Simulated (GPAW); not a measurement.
The S K edge of atom 5 in FeS2 (Pa-3), with 1 S at 2.16 Å and 3 Fe at 2.26 Å (distorted tetrahedral, site symmetry 3), was computed in 2 ways: full core hole (charged cell) and no core hole. Program and functional: GPAW, PBE, Gaussian full width 0.9 eV up to 4 eV, rising linearly to 3.5 eV at 25 eV; cells of 12 atoms.

Each run is counted from its own lowest empty level or Fermi level and scaled to a mean of 1 over its first 20 eV.

```
E (eV)  run 1  run 2
  -2.0   0.00   0.00
  -1.0   0.00   0.00
   0.0   0.29   0.09
   1.0   2.97   1.43
   2.0   2.56   3.28
   3.0   0.91   2.38
   4.0   0.06   0.05
   5.0   0.01   0.04
   6.0   0.38   0.51
   7.0   0.85   0.77
   8.0   1.00   0.96
   9.0   1.05   0.96
  10.0   1.02   0.90
  11.0   0.96   0.88
  12.0   0.85   0.81
  13.0   0.92   0.86
  14.0   1.06   1.01
  15.0   1.03   1.00
  16.0   0.92   0.89
  17.0   0.92   0.89
  18.0   0.91   0.88
  19.0   0.92   0.89
  20.0   0.97   0.95
  21.0   0.98   0.97
  22.0   0.95   0.96
  23.0   0.91   0.94
  24.0   0.86   0.90
  25.0   0.80   0.84
  26.0   0.74   0.78
  27.0   0.71   0.73
  28.0   0.68   0.68
  29.0   0.63   0.61
  30.0   0.57   0.55
```

Which run is which?

Run 1: full core hole (charged cell) (area from −2 to 6 eV 6.9, main maxima 1.3 eV (3.21), 8.7 eV (1.05), 14.4 eV (1.07) and 20.6 eV (0.99)). Run 2: no core hole (area from −2 to 6 eV 7.5, main maxima 2.4 eV (3.95), 8.5 eV (1.00), 14.5 eV (1.04) and 21.0 eV (0.97)). With each curve scaled to its own mean, the area from −2 to 6 eV with the hole is 6.9 against 7.5, and the centre of weight from −1 to 20 eV moves by +0.1 eV (first and strongest maxima below 20 eV: 2.4 eV (3.95), 8.5 eV (1.00) and 14.5 eV (1.04) without the hole, 1.3 eV (3.21), 8.7 eV (1.05) and 14.4 eV (1.07) with it): the weight at the onset falls, probably as the absorber's own filled states drop away from the neighbours' empty ones and mix less with them.

Measured cost of the runs behind these results (GPAW, PBE, spin-polarised, FeS2, 12 atoms, k-mesh 3×3×3, cutoff 430 eV), all on 2 MPI ranks of Arm Neoverse V2, shared host:

| run | spectrum's k-mesh | empty bands | core hole | wall time |
| --- | --- | --- | --- | --- |
| SCF | – | – | – | 85 s |
| core-level spectrum | 3×3×3 | 118 | – | 4.8 min |
| core-level spectrum | 3×3×3 | 118 | FCH | 5.1 min |

[Banner, clock and machine lines of the logs are left out without a mark of their own.]

[Logs are printed without paths, hosts, clocks, repeated set-up lines and the standing remarks that a program may print on its own settings, such as how far it seeks lower states.]

[Hosts, paths, dates, database ids (printed as entryN), source tags and the programs' standing remarks are cut or masked in the printed files.]

[Lists of maxima count a maximum above −3 eV only where it reaches 4 % of the highest in the window and stands out from its surroundings by 2 % of it (1.5 % where it reaches 55 %); shoulders and weaker maxima are passed over, and of the rest the first, up to two pre-edge ones and the few strongest are named.]
